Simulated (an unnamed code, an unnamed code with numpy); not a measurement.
# Electron–phonon renormalisation of the gap of BN, part 4 of 4

Wanted: the zero-point renormalisation and temperature dependence of the gap of BN.

unnamed code; DFT LDA, scalar-relativistic, plane waves, PAW.

So far. Step 12 (Displaced supercell, sign -1): The run ends at a pressure of -11.20 GPa.

**14. Another volume, V/V0 0.985**

A slightly different volume, for the modes' and the gap's change with it.

This step: DFT LDA, scalar-relativistic, plane waves, PAW (unnamed code).

System of this step: BN. It takes space group F-43m (No. 216, cubic). The conventional cell has a = 3.608 Å, b = 3.608 Å, c = 3.608 Å, α = 90.00°, β = 90.00°, γ = 90.00°. Nearest to B lie 4 N at 1.56 Å. Nearest to N lie 4 B at 1.56 Å. Farther neighbours and most contacts between anions are not listed.

input.yaml

```yaml
crystal:
  lattice:
    - [0.0, 1.8038902884, 1.8038902884]
    - [1.8038902884, 0.0, 1.8038902884]
    - [1.8038902884, 1.8038902884, 0.0]
  atoms:
    - { symbol: B, position: [0.0, 0.0, 0.0] }
    - { symbol: "N", position: [0.25, 0.25, 0.25] }
kpoints:
  mp_grid: { grid: [12, 12, 12] }
hamiltonian:
  xc: lda
scf:
  occupations: { method: fixed }
output:
  forces: true
  stress: true
  eigenvalues: true
  write_density: true
  write_potential: true
  elf: true
  volumetric_format: npy
```

Command:

```sh
$ dft run input.yaml --threads 8 --pin off --max-ram 16384MiB --backend cpu --events-out ev --progress --plain --runs-dir out
```

Numbers of over 12 decimals in the logs are rounded to 6 here.

The program printed:

```text
[...]
Crystal: 2 atoms, lattice volume = 11.740 Å³
Basis set: ecut = 420 eV, 259 PW (Γ)
Bands: 8, of which v1, the nominal top of the filled ones, is band 4 counted from 1 (3 counted from 0)
Symmetry: 24 space group operations
[...]
k-points: 72 of 1728 (time reversal used)
[...]
SCF iter   1: F=—  HF=-526.462777 eV  |F-HF|=—  |Δ(HF+E_count)|=         —  Δρ=7.44e-3  dr2=4.74e-3  ethr=1.77e-3  ⟨swp⟩=3.8  Hψ=3278  notcnv=0  defer=110
[...]
SCF iter   6: F=-526.461293 eV  HF=-526.461293 eV  |F-HF|=2.15e-11  |Δ(HF+E_count)|=   6.41e-9  Δρ=2.66e-6  dr2=2.89e-10  ethr=1.11e-9  ⟨swp⟩=7.0  Hψ=3828  notcnv=0
SCF 1 converged in 6 iterations: F = -526.461293 eV  dr2 = 2.89e-10
[...]
SCF converged after 6 iterations
Free energy (F): -526.461293 eV
[...]
Internal energy: -526.461293 eV  (E = F + TS)
E sigma→0 (E₀):  -526.461293 eV
Fermi energy:    11.018956 eV
[...]
--- Stress (GPa, compression-positive) ---
       -8.778165       0.000000      -0.000000
       -0.000000      -8.778165       0.000000
       -0.000000       0.000000      -8.778165
  P = ⅓ Tr σ = -8.7782 GPa (-87.782 kbar)
--- Band table (eV; the first three rows and the last of 72) ---
[...]
```

Wall time 0.59 s (8 threads of Intel Xeon at 2.70GHz, shared host); peak memory 0.3 GiB; 1.9 s of CPU time.

This step gave:

| Item | Value |
| --- | --- |
| free energy | -526.4613 eV |
| pressure | -8.778 GPa |
| energy per atom | -263.2306 eV |
| volume per atom | 5.870 Å³/atom |
| gap on the ground-state mesh | 4.368 eV |
| direct gap on the ground-state mesh | 8.725 eV |

Electrostatic potential energy in the ac plane of a cell with a along [110], b along [-110] and c along [001] of the cube at fractional y = 0.000, with atoms of B and N within 0.2 Å of it. With pseudopotentials it is smooth inside the atoms' cores, unlike the true potential.

Values in eV, 9 rows by 14 columns, each cell a mean:
```
-42 -18  -2 -10  -5  -6 -35 -42 -18  -2 -10  -5  -6 -35
 -4   0 -24 -49 -39  -6  -2  -4   0 -24 -49 -39  -6  -2
 11   6 -25 -51 -41  -4  11  11   6 -25 -51 -41  -4  11
 14  12   1 -13  -7   9  14  14  12   1 -13  -7   9  14
 14  14  12  11  12  13  14  14  14  12  11  12  13  14
 14  13  13  13  13  13  14  14  13  13  13  13  13  14
  9  11  12  13  13  12   9   9  11  12  13  13  12   9
-20  -4   9  13  11   4 -15 -20  -4   9  13  11   4 -15
-51 -25   5  11   9  -9 -44 -51 -25   5  11   9  -9 -44
```
Columns run along a (5.1 Å; values clipped at the 3rd and 97th percentile), rows up along c (3.6 Å), edges of the conventional cell, whose origin can differ from the input's. Atoms in or near the plane, at fractional coordinates: B at (0.50, 0.00), B at (0.00, 0.00), N at (0.75, 0.75), N at (0.25, 0.75).

ELF in the ac plane of a cell with a along [110], b along [-110] and c along [001] of the cube at fractional y = 0.000, with atoms of B and N within 0.2 Å of it. It is the smooth field of the valence electrons, not physical close to the nuclei.

Ten even steps from '_' (0.03) to '@' (0.86), each cell a mean:
```
..%%@@%%@@@@==..%%@@%%@@@@==
==@@%%==**@@##==@@%%==**@@##
::**##--++%%==::**##--++%%==
__--##%%%%++..__--##%%%%++..
____--++==..______--++==..__
____________________________
--..______..::--..______..::
--::..__..::----::..__..::--
__--++++++==____--++++++==__
```
Columns run along a (5.1 Å), rows up along c (3.6 Å), edges of the conventional cell, whose origin can differ from the input's. Atoms in or near the plane, at fractional coordinates: B at (0.50, 0.00), B at (0.00, 0.00), N at (0.75, 0.75), N at (0.25, 0.75).

Valence density in the ac plane of a cell with a along [110], b along [-110] and c along [001] of the cube at fractional y = 0.000, with atoms of B and N within 0.2 Å of it. It is the smooth field of the valence electrons, not physical close to the nuclei.

Values in e/Å³, 9 rows by 14 columns, each cell a mean:
```
0.6 1.0 1.4 1.7 1.5 1.2 0.8 0.6 1.0 1.4 1.7 1.5 1.2 0.8
0.6 1.1 2.5 3.5 3.1 1.6 0.8 0.6 1.1 2.5 3.5 3.1 1.6 0.8
0.3 0.8 2.2 3.5 3.0 1.3 0.4 0.3 0.8 2.2 3.5 3.0 1.3 0.4
0.1 0.4 1.0 1.8 1.4 0.6 0.2 0.1 0.4 1.0 1.8 1.4 0.6 0.2
0.1 0.2 0.3 0.5 0.4 0.2 0.1 0.1 0.2 0.3 0.5 0.4 0.2 0.1
0.2 0.2 0.1 0.1 0.1 0.1 0.2 0.2 0.2 0.1 0.1 0.1 0.1 0.2
0.4 0.3 0.1 0.1 0.1 0.2 0.3 0.4 0.3 0.1 0.1 0.1 0.2 0.3
0.6 0.4 0.2 0.1 0.2 0.3 0.6 0.6 0.4 0.2 0.1 0.2 0.3 0.6
0.4 0.6 0.5 0.4 0.5 0.6 0.5 0.4 0.6 0.5 0.4 0.5 0.6 0.5
```
Columns run along a (5.1 Å), rows up along c (3.6 Å), edges of the conventional cell, whose origin can differ from the input's. Atoms in or near the plane, at fractional coordinates: B at (0.50, 0.00), B at (0.00, 0.00), N at (0.75, 0.75), N at (0.25, 0.75).

**15. Band edges at this volume, V/V0 0.985**

input.yaml, the sections that differ from step 14:

```yaml
scf:
  occupations: { method: gaussian, width: 0.01 }
  n_extra_bands: 8
output:
  eigenvalues: true
  eigenstates: { kpoints: [[0.0, 0.0, 0.0], [0.0, 0.5, 0.5]] }
checkpoint:
  read: start.run
  write: ck
  compress: false
  write_wavefunctions: false
  write_every: 100000
# crystal, kpoints, hamiltonian: as in step 14
```

The program printed:

```text
[...]
Crystal: 2 atoms, lattice volume = 11.740 Å³
Basis set: ecut = 420 eV, 259 PW (Γ)
Bands: 12, of which v1, the nominal top of the filled ones, is band 4 counted from 1 (3 counted from 0)
Symmetry: 24 space group operations
[...]
k-points: 72 of 1728 (time reversal used)
[...]
SCF iter   6: F=-526.461293 eV  HF=-526.461293 eV  |F-HF|=1.14e-13  |Δ(HF+E_count)|=  2.27e-13  Δρ=1.64e-10  dr2=1.67e-18  ethr=1.00e-12  ⟨swp⟩=1.0  Hψ=2016  notcnv=0
SCF 1 converged in 6 iterations: F = -526.461293 eV  dr2 = 1.67e-18
[...]
SCF converged after 6 iterations
Free energy (F): -526.461293 eV
[...]
Internal energy: -526.461293 eV  (E = F + TS)
E sigma→0 (E₀):  -526.461293 eV
Fermi energy:    13.203019 eV
[...]
--- Band table (eV; the first three rows and the last of 72) ---
  k-point 0: bands = [-9.1231, 11.0189, 11.0189, 11.0189, 19.7443, 19.7443, 19.7443, 21.5276, ... 4 higher]
  k-point 1: bands = [-8.9525, 10.1130, 10.8376, 10.8376, 19.9794, 20.0202, 20.0202, 22.0600, ... 4 higher]
  k-point 2: bands = [-8.4469, 8.0161, 10.3923, 10.3923, 20.3524, 20.6584, 20.6584, 23.3159, ... 4 higher]
  k-point 71: bands = [-3.0908, 3.4893, 3.9512, 4.4183, 20.4875, 24.3086, 25.3150, 25.7709, ... 4 higher]
```

Wall time 0.6 s (8 threads); peak memory 0.3 GiB; 2 s of CPU time.

From the run's Fermi level; bands 1 to 4 are filled. Levels at the listed points:

```
k1   k2   k3  band 2 (eV)  band 3 (eV)  band 4 (eV)  band 5 (eV)  band 6 (eV)  band 7 (eV)
 0    0    0       -2.184       -2.184       -2.184        6.541        6.541        6.541
 0  0.5  0.5        -11.1       -7.138       -7.138        2.184         7.02         15.6
```

**16. Phonons, V/V0 0.985**

input.yaml, the sections that differ from step 15:

```yaml
scf:
  occupations: { method: fixed }
output:
  eigenvalues: true
phonons:
  method: dfpt
  qmesh: [3, 3, 3]
  temperatures: { t_max: 1000, t_step: 50 }
  qpath:
    path:
      - [[0.0, 0.0, 0.0], [-0.5, -0.5, 0.0], [-0.375, -0.375, 0.25]]
      - [[-0.375, 0.0, 0.375], [0.0, 0.0, 0.0], [0.0, 0.0, 0.5], [-0.5, -0.25, 0.25], [-0.5, -0.5, 0.0]]
    npoints: 10
# crystal, kpoints, hamiltonian: as in step 15
# checkpoint: removed
```

The program printed:

```text
[...]
Crystal: 2 atoms, lattice volume = 11.740 Å³
Basis set: ecut = 420 eV, 259 PW (Γ), exchange–correlation on 36×36×36 points (8 copies of the dense FFT grid, shifted against one another)
Bands: 8, of which v1, the nominal top of the filled ones, is band 4 counted from 1 (3 counted from 0)
Symmetry: 24 space group operations
k-points: 72 of 1728 (time reversal used)
[...]
optical modes at Γ + LO–TO along q̂ = [0.0000, 1.0000, 0.0000]:
      ω (cm⁻¹)  modes    IR ((D/Å)²/amu)
       1038.19      2            26.9835
       1269.74      1            13.4917
  optical modes at Γ + LO–TO along q̂ = [0.0000, 0.0000, 1.0000]:
      ω (cm⁻¹)  modes    IR ((D/Å)²/amu)
       1038.19      2            26.9835
       1269.74      1            13.4917
--- Phonons (arbitrary-q DFPT): 4 irreducible q on the 3×3×3 mesh ---
[...]
interpolated dispersion: 63 rows × 6 modes
[...]
[key lines of the parts left out:]
SCF converged after 7 iterations
Free energy (F): -526.461293 eV
Fermi energy:    11.018944 eV
```

Wall time 16 s (8 threads); peak memory 0.59 GiB; 79 s of CPU time.

LO-TO term included. The phonon branches at the labelled points (cm⁻¹):

```
    point  branch 1  branch 2  branch 3  branch 4  branch 5  branch 6
        Γ         0         0         0      1038      1038      1270
  halfway       462       462       640       991       991      1245
        X       726       726       873       873      1020      1134
  halfway       713       767       875       880      1008      1112
        U       673       863       868       900       960      1075
jump to K       673       863       868       900       960      1075
  halfway       397       515       674       998      1018      1200
        Γ         0         0         0      1038      1038      1270
  halfway       341       341       623      1011      1011      1235
        L       502       502       956       967       967      1130
  halfway       594       690       934       935      1003      1063
        W       774       775       878       973       981       988
  halfway       748       753       875       894      1002      1088
        X       726       726       873       873      1020      1134
```

The phonon branches as a text plot (rows in cm⁻¹):

```
   1243 |********                ************
   1190 |        ***            *            ***
   1137 |           ****       *                ****           **
   1085 |               *******                     ***      **
   1032 |******      ***    *****************          ***  * ***
    979 |      **   *   **** ****            *****************
    926 |        ***      ***                   *  ******   **
    873 |           *********                  *        *********
    820 |        *      ** * **               *          *
    767 |       *      *    *  *                       ** *****
    714 |           *****    **              *        *  *     **
    661 |      *  **     **     *                    *  *
    608 |        *         **  *            *       * **
    555 |       *            **  *                 ***
    503 |    **                 *          *    ****
    450 |      *               *  **          **
    397 |   ***                 **        *  *
    344 |                        *          *
    291 |  **                     ***    * *
    238 |                         ***     *
    185 |  *                        **
    132 | *                          *  **
     79 | *                          *  *
     26 |*                            **
         Γ           X  U|K            Γ         L        W     X
```

On this path the spectrum ends at 1270 cm⁻¹ (at Γ). No branch goes imaginary on this path.

**17. Another volume, V/V0 1.015**

A slightly different volume, for the modes' and the gap's change with it.

input.yaml, the sections that differ from step 16:

```yaml
crystal:
  lattice:
    - [0.0, 1.8220210539, 1.8220210539]
    - [1.8220210539, 0.0, 1.8220210539]
    - [1.8220210539, 1.8220210539, 0.0]
  atoms:
    - { symbol: B, position: [0.0, 0.0, 0.0] }
    - { symbol: "N", position: [0.25, 0.25, 0.25] }
output:
  forces: true
  stress: true
  eigenvalues: true
# kpoints, hamiltonian, scf: as in step 16
# phonons: removed
```

The program printed:

```text
[...]
Crystal: 2 atoms, lattice volume = 12.097 Å³
Basis set: ecut = 420 eV, 259 PW (Γ)
Bands: 8, of which v1, the nominal top of the filled ones, is band 4 counted from 1 (3 counted from 0)
Symmetry: 24 space group operations
[...]
k-points: 72 of 1728 (time reversal used)
[...]
Free energy (F): -526.429946 eV
[...]
Internal energy: -526.429946 eV  (E = F + TS)
E sigma→0 (E₀):  -526.429946 eV
Fermi energy:    10.541509 eV
[...]
--- Stress (GPa, compression-positive) ---
      -19.251736       0.000000       0.000000
       -0.000000     -19.251736       0.000000
        0.000000       0.000000     -19.251736
  P = ⅓ Tr σ = -19.2517 GPa (-192.517 kbar)
--- Band table (eV; the first three rows and the last of 72) ---
[...]
[key lines of the parts left out:]
SCF converged after 6 iterations
```

Elapsed: 0.57 s, on 8 threads; peak memory 0.29 GiB.

This step gave:

```
free energy                         : -526.4299 eV
pressure                            : -19.25 GPa
energy per atom                     : -263.2150 eV
volume per atom                     : 6.049 Å³/atom
gap on the ground-state mesh        : 4.331 eV
direct gap on the ground-state mesh : 8.583 eV
```

For the gap on the ground-state mesh, step 14 gave 4.37 eV; this run, with V/V0 1.015, gives 4.33 eV.

**18. Band edges at this volume, V/V0 1.015**

input.yaml, the sections that differ from step 17:

```yaml
scf:
  occupations: { method: gaussian, width: 0.01 }
  n_extra_bands: 8
output:
  eigenvalues: true
  eigenstates: { kpoints: [[0.0, 0.0, 0.0], [0.0, 0.5, 0.5]] }
checkpoint:
  read: start.run
  write: ck
  compress: false
  write_wavefunctions: false
  write_every: 100000
# crystal, kpoints, hamiltonian: as in step 17
```

The program printed:

```text
[...]
Crystal: 2 atoms, lattice volume = 12.097 Å³
Basis set: ecut = 420 eV, 259 PW (Γ)
Bands: 12, of which v1, the nominal top of the filled ones, is band 4 counted from 1 (3 counted from 0)
Symmetry: 24 space group operations
[...]
k-points: 72 of 1728 (time reversal used)
[...]
Fermi energy:    12.707104 eV
[...]
--- Band table (eV; the first three rows and the last of 72) ---
  k-point 0: bands = [-9.2635, 10.5415, 10.5415, 10.5415, 19.1250, 19.1250, 19.1250, 20.5678, ... 4 higher]
  k-point 1: bands = [-9.0970, 9.6517, 10.3644, 10.3644, 19.3171, 19.3911, 19.3911, 21.1247, ... 4 higher]
  k-point 2: bands = [-8.6035, 7.6003, 9.9342, 9.9342, 19.6190, 20.0106, 20.0106, 22.4160, ... 4 higher]
  k-point 71: bands = [-3.4363, 3.1389, 3.6972, 4.1495, 19.8798, 23.4716, 24.6527, 24.8296, ... 4 higher]
[key lines of the parts left out:]
SCF converged after 6 iterations
Free energy (F): -526.429946 eV
```

Wall time 0.71 s (8 threads); peak memory 0.3 GiB.

Numbers from this step:

```
direct gap on the ground-state mesh : 8.584 eV
```

**19. Phonons, V/V0 1.015**

input.yaml, the sections that differ from step 18:

```yaml
scf:
  occupations: { method: fixed }
output:
  eigenvalues: true
phonons:
  method: dfpt
  qmesh: [3, 3, 3]
  temperatures: { t_max: 1000, t_step: 50 }
  qpath:
    path:
      - [[0.0, 0.0, 0.0], [-0.5, -0.5, 0.0], [-0.375, -0.375, 0.25]]
      - [[-0.375, 0.0, 0.375], [0.0, 0.0, 0.0], [0.0, 0.0, 0.5], [-0.5, -0.25, 0.25], [-0.5, -0.5, 0.0]]
    npoints: 10
# crystal, kpoints, hamiltonian: as in step 18
# checkpoint: removed
```

The program printed:

```text
[...]
Crystal: 2 atoms, lattice volume = 12.097 Å³
Basis set: ecut = 420 eV, 259 PW (Γ), exchange–correlation on 36×36×36 points (8 copies of the dense FFT grid, shifted against one another)
Bands: 8, of which v1, the nominal top of the filled ones, is band 4 counted from 1 (3 counted from 0)
Symmetry: 24 space group operations
k-points: 72 of 1728 (time reversal used)
[...]
optical modes at Γ + LO–TO along q̂ = [0.0000, 1.0000, 0.0000]:
      ω (cm⁻¹)  modes    IR ((D/Å)²/amu)
        999.69      2            27.3915
       1233.85      1            13.6957
  optical modes at Γ + LO–TO along q̂ = [0.0000, 0.0000, 1.0000]:
      ω (cm⁻¹)  modes    IR ((D/Å)²/amu)
        999.69      2            27.3915
       1233.85      1            13.6957
--- Phonons (arbitrary-q DFPT): 4 irreducible q on the 3×3×3 mesh ---
[...]
interpolated dispersion: 63 rows × 6 modes
[...]
[key lines of the parts left out:]
SCF converged after 8 iterations
Free energy (F): -526.429946 eV
Fermi energy:    10.541476 eV
```

It took 15 s on 8 threads; peak memory 0.59 GiB; 76 s of CPU time.

**20. Thermal expansion and the gap**

Mode Grüneisen parameters and the bulk modulus give the expansion, and the volume potential turns it into a shift of the gap.

This step: DFT LDA, scalar-relativistic, plane waves, PAW (unnamed code with numpy post-processing).

This step gave:

| Property | Result |
| --- | --- |
| bulk modulus | 349.1 GPa |
| mean Grüneisen | 1.013 |
| volume deformation potential of the gap | -1.23 eV |

Modes matched by rank; isotropic. Lattice part, by row:

```
T (K)  dV/V from the static cell (%)  volume expansion (1e-6/K)  gap shift (meV)
    0                          1.273                          -            -15.7
  100                          1.273                      0.214            -15.7
  200                          1.283                       2.16            -15.8
  300                          1.323                       5.91            -16.3
  400                            1.4                       9.47            -17.2
  600                          1.641                         14            -20.2
  800                          1.947                       16.4            -23.9
```

**21. Results**

| Item | Value |
| --- | --- |
| zero-point shift from zone-centre modes alone | -30 meV |
| gap shift at 0 K, 3×3×3 cells (54 atoms) | -237 meV ± 7 |
| gap shift at 300 K, 3×3×3 cells (54 atoms) | -243 meV ± 7 |
| gap shift at 600 K, 3×3×3 cells (54 atoms) | -288 meV ± 9 |
| shift by zero-point expansion | -16 meV |
| further shift by expansion from 0 to 300 K | -1 meV |

**Reading.** Zero-point motion shifts the gap of BN by about -237 meV in a supercell of 54 atoms. From 0 to 600 K the vibrations narrow the gap by 51 meV at fixed cell. The crystal is polar: long-wave LO modes that the supercell lacks would add about -140 meV at 0 K by a Fröhlich model. The method is adiabatic and samples the harmonic distribution with a few configurations. The expansion comes from force constants on a 3×3×3 mesh. Among zone-centre modes the one at 1019 cm⁻¹ moves the gap most. Zone-centre modes alone weigh one wavevector as if it stood for the whole zone. The cell is held at the given size, where this functional leaves a pressure of -14.2 GPa; gaps, masses and elastic constants belong to that cell. Without spin–orbit coupling the valence top is threefold; the coupling would split off one band and change the heavy-hole masses.

Comparison with the measured values:

| quantity | measured | LDA, the unnamed code with numpy | LDA |
| --- | --- | --- | --- |
| bulk modulus (GPa) | 395 | 349 (-11.6 %) | - |
| Raman mode, TO mode at zone centre (cm⁻¹) | 1053.93 | - | 1019 (-3.4 %) |

Measured values from arxiv:cond-mat/0702656 (2007).

How well it matches: The bulk modulus is off by -11.6 %: fair agreement. The Raman mode is off by -3.4 %: fair agreement. The grades are ours: good and fair within 5 and 12 % for the bulk modulus and 3 and 7 % for the Raman mode. For bulk modulus and Raman mode the calculation has a static lattice, without zero-point motion or thermal motion (measured at up to 300 K). No cell relaxation is part of this session.

[Launcher and loader lines and one remark on files are left out of these logs.]

[Logs are printed without paths, hosts, clocks, repeated set-up lines and the standing remarks that a program may print on its own settings, such as how far it seeks lower states.]

[Hosts, paths, dates, database ids (printed as entryN), source tags and the programs' standing remarks are cut or masked in the printed files.]
